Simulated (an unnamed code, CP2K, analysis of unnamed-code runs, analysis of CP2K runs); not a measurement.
# V_Cl in KCl (Fm-3m): levels and formation energies (CP2K)

Question: at which Fermi levels does V_Cl in KCl (Fm-3m) change its charge? Model: a cell of 64 host atoms with 1 Cl taken out.

Main program and level: CP2K 2026.2; CP2K Gaussian and plane waves DFT, PBEsol, SR-DZVP basis, GTH potentials; charged supercells in a uniform background, point-charge correction with alignment at far sites; energies and band edges count from a defect-free reference that was run again at each level.

**1. Starting point**

The cell holds 63 atoms: 32 K and 31 Cl. Its edges and angles: a = 12.486 Å, b = 12.486 Å, c = 12.486 Å, α = 90.0°, β = 90.0°, γ = 90.0°. It derives from KCl (space group Fm-3m). Nearest the centre at fractional (0.250, 0.500, 0.500): K27 at 3.14 Å, K12 at 3.14 Å, K19 at 3.14 Å, K25 at 3.14 Å, K56 at 3.14 Å, K28 at 3.14 Å, Cl8 at 4.42 Å, Cl60 at 4.43 Å.

Screening for the image-charge correction: ε∞ = 2.38, ε0 = 5.25, computed on the host (DFPT, PBEsol (unnamed code)).

The cell's shortest repeat is 12.5 Å.

The lattice is that of a plane-wave relaxation and is not relaxed at this level, so the cell is under some stress. The defect cells started from host positions that belonged to a slightly different cell and were relaxed from there (far atoms can keep part of that offset, which is not corrected); the defect-free reference was therefore run again, with its atoms relaxed in this cell from the symmetric sites after random displacements of about 0.02 Å, and all energies, band edges, site potentials and the largest displacements by state count from it. The distances above are those of the first positions.

**2. Band edges**

Levels are counted from the valence top, which comes from the defect-free supercell, zone centre alone; the energy of the host comes from the defect-free supercell at the defects' own k-points, so that the host's part of the sampling error cancels.

The reference run again (same program, basis, grids and k-point as the defect cells; input and log not shown here) gives a total energy of -37666.818 eV, 0.100 eV below the mismatched cell, a highest filled level at 0.010 eV and a lowest empty one at 5.092 eV on its own zero.

The gap at this level is 5.08 eV.

**3. Relaxing each charge state**

Each state starts from the atoms near the defect displaced at random, so that no symmetry of the ideal site is imposed. An odd electron count needs spin polarisation, and the total moment is held fixed to keep the state apart from its neighbours in spin. Charge −1 is shown in full.

File defect.inp:

```
&GLOBAL
  PROJECT defect
  RUN_TYPE GEO_OPT
  PRINT_LEVEL LOW
&END GLOBAL
&FORCE_EVAL
  METHOD QS
  &DFT
    BASIS_SET_FILE_NAME BASIS_MOLOPT
    POTENTIAL_FILE_NAME GTH_POTENTIALS
    CHARGE -1
    &MGRID
      CUTOFF 500
      REL_CUTOFF 45
      NGRIDS 5
    &END MGRID
    &QS
      METHOD GPW
      EPS_DEFAULT 1.0E-10
      EXTRAPOLATION USE_PREV_P
    &END QS
    &SCF
      SCF_GUESS ATOMIC
      EPS_SCF 1.0E-5
      MAX_SCF 150
      ADDED_MOS 16
      CHOLESKY OFF
      EPS_EIGVAL 1.0E-7
      &DIAGONALIZATION ON
        ALGORITHM STANDARD
      &END DIAGONALIZATION
      &MIXING ON
        METHOD BROYDEN_MIXING
        ALPHA 0.4
        BETA 1.5
        NBUFFER 8
      &END MIXING
      &SMEAR ON
        METHOD FERMI_DIRAC
        ELECTRONIC_TEMPERATURE [K] 116.045
      &END SMEAR
    &END SCF
    &XC
      &XC_FUNCTIONAL
        &GGA_X_PBE_SOL
        &END GGA_X_PBE_SOL
        &GGA_C_PBE_SOL
        &END GGA_C_PBE_SOL
      &END XC_FUNCTIONAL
    &END XC
    &PRINT
      &KPOINTS ON
      &END KPOINTS
      &MULLIKEN ON
        &EACH
          QS_SCF 0
          GEO_OPT 0
          CELL_OPT 0
          MD 0
        &END EACH
        ADD_LAST NUMERIC
      &END MULLIKEN
      &MO ON
        ENERGIES T
        OCCUPATION_NUMBERS T
        &EACH
          QS_SCF 0
          GEO_OPT 0
          CELL_OPT 0
          MD 0
        &END EACH
        ADD_LAST NUMERIC
      &END MO
      &E_DENSITY_CUBE ON
        STRIDE 2 2 2
        &EACH
          QS_SCF 0
          GEO_OPT 0
          CELL_OPT 0
          MD 0
        &END EACH
        ADD_LAST NUMERIC
      &END E_DENSITY_CUBE
      &V_HARTREE_CUBE ON
        STRIDE 2 2 2
        &EACH
          QS_SCF 0
          GEO_OPT 0
          CELL_OPT 0
          MD 0
        &END EACH
        ADD_LAST NUMERIC
      &END V_HARTREE_CUBE
    &END PRINT
  &END DFT
  &SUBSYS
    &CELL
      A 12.4862303789 0.0000000000 -0.0000000000
      B 0.0000000000 12.4862303789 -0.0000000000
      C 0.0000000000 0.0000000000 12.4862303789
      PERIODIC XYZ
    &END CELL
    &COORD
      K   -0.0325181235 -0.0205307485 -0.0161843579
      K   -0.0222121235 3.1168712515 3.1193246421
      K   3.1131728765 -0.0277187485 3.1128126421
      K   3.1114878765 3.1049232515 -0.0292173579
      Cl  -0.0290091235 -0.0253117485 3.1229816421
      Cl  -0.0288171235 3.1175722515 -0.0260033579
      Cl  3.1090188765 -0.0386267485 -0.0279423579
      Cl  3.1859004031 3.0727224392 3.1267178304
      K   -0.0222771235 -0.0245447485 6.2619566421
      K   -0.0423431235 3.1067252515 9.3994626421
      K   3.0980968765 -0.0413677485 9.3947116421
      K   3.0430963905 3.1263619776 6.2774764329
      Cl  -0.0437651235 -0.0329647485 9.4053076421
      Cl  -0.0429082742 3.1856699278 6.2253977128
      Cl  3.1175918765 -0.0377937485 6.2548826421
      Cl  3.1276742990 3.1723674581 9.3825364110
      K   -0.0255491235 6.2608872515 -0.0350983579
      K   -0.0289201235 9.3952582515 3.1237396421
      K   3.1767579954 6.2028347141 3.0743047384
      K   3.1101698765 9.3835272515 -0.0235673579
      Cl  0.0083315459 6.2323070825 3.1759533559
      Cl  -0.0325521235 9.4030962515 -0.0199133579
      Cl  3.1157518765 6.2461642515 -0.0432563579
      Cl  3.1791526365 9.3600978920 3.0878098258
      K   -0.0878128866 6.2303006000 6.2774547609
      K   -0.0360531235 9.3886602515 9.4014946421
      K   3.1496895741 6.1929189149 9.4245073182
      K   3.0859836272 9.3870900415 6.1814275436
      Cl  -0.1132254519 6.2354794691 9.3944281424
      Cl  -0.0842123089 9.4244655191 6.3116683650
      Cl  3.0626831528 9.3255270292 9.3685586611
      K   6.2485738765 -0.0319257485 -0.0223613579
      K   6.2593958765 3.1167752515 3.1110916421
      K   9.3925548765 -0.0283087485 3.1227066421
      K   9.3933688765 3.1183992515 -0.0322323579
      Cl  6.2552858765 -0.0235107485 3.1157216421
      Cl  6.2503848765 3.1103722515 -0.0280103579
      Cl  9.3930668765 -0.0224617485 -0.0174643579
      Cl  9.3964048765 3.1126202515 3.1089686421
      K   6.2591278765 -0.0298737485 6.2568116421
      K   6.2383358765 3.1086062515 9.3971686421
      K   9.3794618765 -0.0305537485 9.4065336421
      K   9.4012708765 3.1193532515 6.2481666421
      Cl  6.2371738765 -0.0334407485 9.3987196421
      Cl  6.2795903516 3.1852928816 6.2271122544
      Cl  9.3970208765 -0.0218797485 6.2648056421
      Cl  9.3787718765 3.1092362515 9.3923176421
      K   6.2553478765 6.2494472515 -0.0458173579
      K   6.2510108765 9.4009192515 3.1092626421
      K   9.4049808765 6.2510762515 3.0987576421
      K   9.3912348765 9.4005542515 -0.0291273579
      Cl  6.2037953596 6.2149390333 3.0650377446
      Cl  6.2489758765 9.3907292515 -0.0321293579
      Cl  9.3985868765 6.2605432515 -0.0433953579
      Cl  9.3949668765 9.3930492515 3.1129756421
      K   6.2436553038 6.2776662717 6.1662300339
      K   6.2485558765 9.3886572515 9.3931526421
      K   9.3879598765 6.2542572515 9.3795396421
      K   9.3985258765 9.3994082515 6.2527976421
      Cl  6.2710665383 6.3033455372 9.3223367941
      Cl  6.3119448022 9.3772122692 6.1944635598
      Cl  9.4008828765 6.2607872515 6.2391456421
      Cl  9.3888038765 9.3944742515 9.3975476421
    &END COORD
    &KIND K
      BASIS_SET DZVP-MOLOPT-SR-GTH-q9
      POTENTIAL GTH-PBE-q9
    &END KIND
    &KIND Cl
      BASIS_SET DZVP-MOLOPT-SR-GTH-q7
      POTENTIAL GTH-PBE-q7
    &END KIND
    &PRINT
      &ATOMIC_COORDINATES ON
      &END ATOMIC_COORDINATES
      &CELL ON
      &END CELL
    &END PRINT
  &END SUBSYS
  &PRINT
    &FORCES ON
    &END FORCES
  &END PRINT
&END FORCE_EVAL
&MOTION
  &GEO_OPT
    OPTIMIZER BFGS
    MAX_ITER 80
    MAX_FORCE [eV*angstrom^-1] 0.03
    RMS_FORCE [eV*angstrom^-1] 0.03
    MAX_DR 5.0E-2
    RMS_DR 3.0E-2
  &END GEO_OPT
  &PRINT
    &TRAJECTORY ON
    &END TRAJECTORY
    &CELL ON
    &END CELL
    &FORCES ON
    &END FORCES
    &RESTART OFF
    &END RESTART
    &RESTART_HISTORY OFF
    &END RESTART_HISTORY
  &END PRINT
&END MOTION
```

Started as:

```
$ OMP_NUM_THREADS=1 cp2k.psmp -i defect.inp -o defect.out
```

Numbers of over 12 decimals in the logs are rounded to 6 here.

Output:

```text
CP2K| version string:                                       CP2K version 2026.2
 CP2K| Input file name                                                defect.inp

[...]
GLOBAL| Basis set file name                                        BASIS_MOLOPT
 GLOBAL| Potential file name                                      GTH_POTENTIALS
[...]
GLOBAL| Project name                                                     defect
 GLOBAL| Run type                                                        GEO_OPT
[...]
GLOBAL| Total number of message passing processes                             1
 GLOBAL| Number of threads for this process                                    1
[...]
CELL| Volume [angstrom^3]:                                          1946.677598
 CELL| Vector a [angstrom]:      12.486     0.000     0.000   |a| =    12.486230
 CELL| Vector b [angstrom]:       0.000    12.486     0.000   |b| =    12.486230
 CELL| Vector c [angstrom]:       0.000     0.000    12.486   |c| =    12.486230
 CELL| Angle (b,c), alpha [degree]:                                    90.000000
 CELL| Angle (a,c), beta  [degree]:                                    90.000000
 CELL| Angle (a,b), gamma [degree]:                                    90.000000
 CELL| Numerically orthorhombic:                                             YES
 CELL| Periodicity                                                           XYZ

[...]
TOTAL NUMBERS AND MAXIMUM NUMBERS

  Total number of            - Atomic kinds:                                   2
                             - Atoms:                                         63
                             - Shell sets:                                    63
                             - Shells:                                       347
                             - Primitive Cartesian functions:                316
                             - Cartesian basis functions:                    914
                             - Spherical basis functions:                    851

  Maximum angular momentum of- Orbital basis functions:                        2
                             - Local part of the GTH pseudopotential:          2
                             - Non-local part of the GTH pseudopotential:      3

 MODULE QUICKSTEP: ATOMIC COORDINATES IN ANGSTROM

   Atom Kind Element         X             Y             Z       Z(eff)     Mass
[... as in the input ...]

 SCF PARAMETERS         Density guess:                                    ATOMIC
                        --------------------------------------------------------
                        max_scf:                                             150
                        max_scf_history:                                       0
[...]
Number of occupied orbitals:                                                253
 Number of molecular orbitals:                                               269

 Number of orbital functions:                                                851
 Number of independent orbital functions:                                    851

 SCF WAVEFUNCTION OPTIMIZATION

  Step     Update method    Convergence         Total energy    Change
  ------------------------------------------------------------------------------
     1 Broy./Diag. 0.40E+00     0.00003681     -1368.9749584083 -1.37E+03
     2 Broy./Diag. 0.40E+00     0.00000244     -1368.9750369857 -7.86E-05

  *** SCF run converged in     2 steps ***

  Electronic density on regular grids:       -505.9999999975        0.0000000025
  Core density on regular grids:              504.9999999635       -0.0000000365
  Total charge density on r-space grids:       -1.0000000340
  Total charge density g-space grids:          -1.0000000340

  Overlap energy of the core charge distribution:               0.000000
  Self energy of the core charge distribution:              -2873.101052
  Core Hamiltonian energy:                                    672.691943
  Hartree energy:                                            1058.996287
  Exchange-correlation energy:                               -227.562215
  Electronic entropic energy:                                  -0.000000
  Fermi energy:                                                 0.185116

  Total energy:                                             -1368.975037
  Total energy (extrapolated to T->0):                      -1368.975037

 MO| EIGENVALUES AND OCCUPATION NUMBERS
 MO|
 MO|  Index      Eigenvalue [a.u.]        Eigenvalue [eV]             Occupation
 [... lower levels ...]
 MO|    244              -0.008661              -0.235691               2.000000
 MO|    245              -0.008636              -0.234987               2.000000
 MO|    246              -0.008584              -0.233578               2.000000
[...]
MO|    268               0.274546               7.470770               0.000000
 MO|    269               0.274673               7.474242               0.000000
 MO| Sum:                                                             506.000000
 MO| E(Fermi):            0.185116 a.u.          5.037263 eV
 MO| Band gap:            0.032317 a.u.          0.879397 eV

 The electron density is written in Cube    file format to the file:

 defect-ELECTRON_DENSITY-1_4.cube

 !-----------------------------------------------------------------------------!
                     Mulliken Population Analysis

 #  Atom  Element  Kind  Atomic population                           Net charge
       1     K        1          8.468640                              0.531360
       2     K        1          8.466112                              0.533888
       3     K        1          8.496841                              0.503159
[...]
62     Cl       2          7.533643                             -0.533643
      63     Cl       2          7.539658                             -0.539658
 # Total charge                            506.000000                 -1.000000

 !-----------------------------------------------------------------------------!

 ENERGY| Total FORCE_EVAL ( QS ) energy [hartree]          -1368.975037
```

Wall time 12 min (1 thread of Arm Neoverse V1, shared host); peak memory 3.8 GiB.

The steps and moves of this run count from the displaced start.

Step by step:

```
step  energy less that of the first step (eV)
   0                                   0.0000
   1                                  -0.1060
   2                                  -0.2201
   3                                  -0.2252
   4                                  -0.2318
```

The atoms that moved most (Å):

| atom | dx | dy | dz | length |
| --- | --- | --- | --- | --- |
| K27 | -0.036 | 0.043 | -0.090 | 0.106 |
| K25 | 0.097 | 0.029 | -0.020 | 0.103 |
| Cl16 | -0.014 | -0.096 | 0.014 | 0.098 |
| Cl52 | 0.086 | 0.025 | -0.013 | 0.090 |
| Cl14 | 0.004 | -0.085 | 0.022 | 0.088 |
| Cl45 | -0.010 | -0.083 | 0.010 | 0.084 |
| K12 | 0.074 | 0.015 | -0.032 | 0.082 |
| Cl21 | -0.027 | 0.010 | -0.077 | 0.082 |

Neighbours of the ideal centre at the end:

| atom | distance (Å) |
| --- | --- |
| K28 | 3.089 |
| K27 | 3.094 |
| K56 | 3.102 |
| K12 | 3.103 |
| K25 | 3.112 |
| K19 | 3.118 |
| Cl60 | 4.433 |
| Cl31 | 4.435 |
| Cl21 | 4.441 |
| Cl45 | 4.449 |
| Cl24 | 4.455 |
| Cl14 | 4.458 |
| Cl61 | 4.465 |
| Cl30 | 4.466 |
| Cl8 | 4.471 |
| Cl16 | 4.472 |

Energies on the run's own zero. States near gap, by row:

```
spin  k  band  energy (eV)  filled by count
both  0   249      -0.2288                1
both  0   250      -0.1115                1
both  0   251      -0.1111                1
both  0   252      -0.1104                1
both  0   253        4.477                1
both  0   254        5.356                0
both  0   255         6.22                0
both  0   256        6.226                0
both  0   257        6.229                0
```

The states that were run, at the zone centre alone, on 1 thread of Arm Neoverse V1, shared host:

| charge | moment (μB) | outcome | structures computed | largest displacement of a host atom from its site (Å) | lowest empty less highest filled level (eV) | time |
| --- | --- | --- | --- | --- | --- | --- |
| 0 | 1 | crashed | - | - | - | 2.3 min |
| −1 | 0 | converged | 5 | 0.09 | 0.88 | 12 min |
| +1 | 0 | converged | 5 | 0.20 | 4.61 | 13 min |

Against the host's sites the lattice moves most at charge +1 (0.20 Å); the smallest move among the states is 0.09 Å.

**4. Corrections and levels**

A charged cell interacts with its images and the background. The point-charge term, screened by the static dielectric constant, takes that out, and the potential far from the defect is aligned with the host's. Chemical potentials: Cl (Cl2 molecule) and K (bcc), run alike.

By state, in eV; the first energy still holds the atoms taken out or put in:

```csv
charge,moment (μB),"energy over the host, electrons at the valence top",point-charge term,potential shift at far sites,its spread,correction
−1,0,415.099,0.312,-0.002,0.010,0.314
+1,0,406.346,0.312,-0.094,0.029,0.217
```

Potentials at atomic sites for charge −1, some of the atoms; distances and the model charge refer to the site on which the defect was built:

```csv
atom,distance from that site (Å),potential less the host's (eV),point-charge model (eV)
K28,3.089,-0.013,0.295
Cl60,4.433,-0.079,0.050
Cl61,4.465,-0.087,0.047
K18,5.368,-0.102,-0.041
K49,5.401,-0.107,-0.044
K3,6.958,-0.091,-0.077
K9,6.966,-0.088,-0.078
Cl53,7.640,-0.117,-0.117
Cl47,7.647,-0.120,-0.117
Cl46,8.822,-0.118,-0.128
K51,9.360,-0.138,-0.152
```

Over the charge states the far sites scatter by a standard deviation of up to 0.03 eV about the model once its mean shift is taken off, which is the uncertainty of the alignment.

Limit set by the element alone; other compounds of these elements are not counted. Chemical potentials from the elements' reference states: Cl 0.00 eV, K -4.10 eV. Formation energy by charge state (Cl-rich; gap 5.08 eV):

```
charge  at valence top (eV)  at conduction bottom (eV)  correction included (eV)
    +1                 0.56                       5.65                      0.22
    −1                 9.41                       4.33                      0.31
```

```csv
Fermi level (eV),lowest formation energy (eV)
0.00,0.56
0.46,1.03
0.92,1.49
1.38,1.95
1.85,2.41
2.31,2.87
2.77,3.34
3.24,3.80
3.70,4.26
4.16,4.72
4.62,4.79
5.08,4.33
```

Limit set by the element alone; other compounds of these elements are not counted. Chemical potentials from the elements' reference states: K 0.00 eV, Cl -4.10 eV. Formation energy by charge state (K-rich; gap 5.08 eV):

```csv
charge,at valence top (eV),at conduction bottom (eV),correction included (eV)
+1,-3.54,1.54,0.22
−1,5.31,0.23,0.31
```

(Fermi level (eV), lowest formation energy (eV)): (0.00, -3.54), (0.46, -3.08), (0.92, -2.62), (1.38, -2.15), (1.85, -1.69), (2.31, -1.23), (2.77, -0.77), (3.24, -0.30), (3.70, 0.16), (4.16, 0.62), (4.62, 0.69), (5.08, 0.23)

So at this level: (+1/−1) at 4.42 eV (4.38 without the correction), in a gap of 5.08 eV. Charge 0 was not obtained, so a level that spans it is only the mean of those that it hides. At the zone centre alone a defect band is sampled at one point, which in cells of this size can move these levels by tenths of an eV or more.

The charge transition levels (eV, zero at the valence-band top of the host):

```csv
,conduction bottom,valence top
V_Cl,5.08,0.00
```

|  | level | energy (eV) |
| --- | --- | --- |
| V_Cl | (+1/−1) | 4.42 |

**5. Results**

```json
{"gap of the host (CP2K, PBEsol)": "5.08 eV", "level (plus 1/minus 1), CP2K, PBEsol, SR-DZVP, without orbitals at the vacancy, Γ": "4.42 eV above the valence top"}
```

In words: At the level trusted most (CP2K, PBEsol, SR-DZVP, without orbitals at the vacancy, Γ) the charge changes at 4.42 eV (+1/−1) above the valence top, in a gap of 5.08 eV. Charge 0 was not obtained at that level, so a level that spans it is only the mean of the two that it hides, and no sign that this charge is unstable. Of the charges placed (−1 and +1), the lowest changes at 4.42 eV (+1/−1) above the valence top, in a gap of 5.08 eV. Runs with plane-wave PAW DFT, PBEsol were made too; they are left aside, since no levels on a mended reference were formed for them. Run too, but set aside: CP2K, HSE06, UZH-DZVP, ADMM, without orbitals at the vacancy, Γ (with potassium this set-up gives total energies about 60 eV a K atom above the first level, unlike all other elements run alike, and the cause was not found). CP2K warns that the screened exchange reaches further than half the cell and that total energies may suffer; neither this nor the small auxiliary basis was tested against a larger cell or plane waves, so the hybrid's gap and levels are rough. Not obtained: charge 0 with moment 1 μB (crashed). The formation energy turns negative for some Fermi levels (K-rich), which would push the Fermi level away from there. Only the charges −1 and +1 were placed; others may be stable too. Limits: sampling at the zone centre alone can move energies of charged and open-shell states by tenths of an eV or more in cells of this size; PBEsol makes the gap too small and tends to spread out bound carriers; where a gas molecule sets a chemical potential or the host's formation energy, its binding is uncorrected.

[Logs are printed without paths, hosts, clocks, repeated set-up lines and the standing remarks that a program may print on its own settings, such as how far it seeks lower states.]

[Hosts, paths, dates, database ids (printed as entryN), source tags and the programs' standing remarks are cut or masked in the printed files.]

[For some hosts the program warned that the k-mesh of the response run may be too coarse for force constants and the static dielectric constant; such warnings are not shown here.]

[Charge tables in the logs are Mulliken or Hirshfeld populations, whose sizes and signs can differ; where basis functions stand at a vacancy, SIESTA counts their charge against the missing atom's valence.]

[In relaxation paths of CP2K, step 0 can be the structure after the first move, since the trajectory file begins there, and the last row can be the final structure solved once more.]
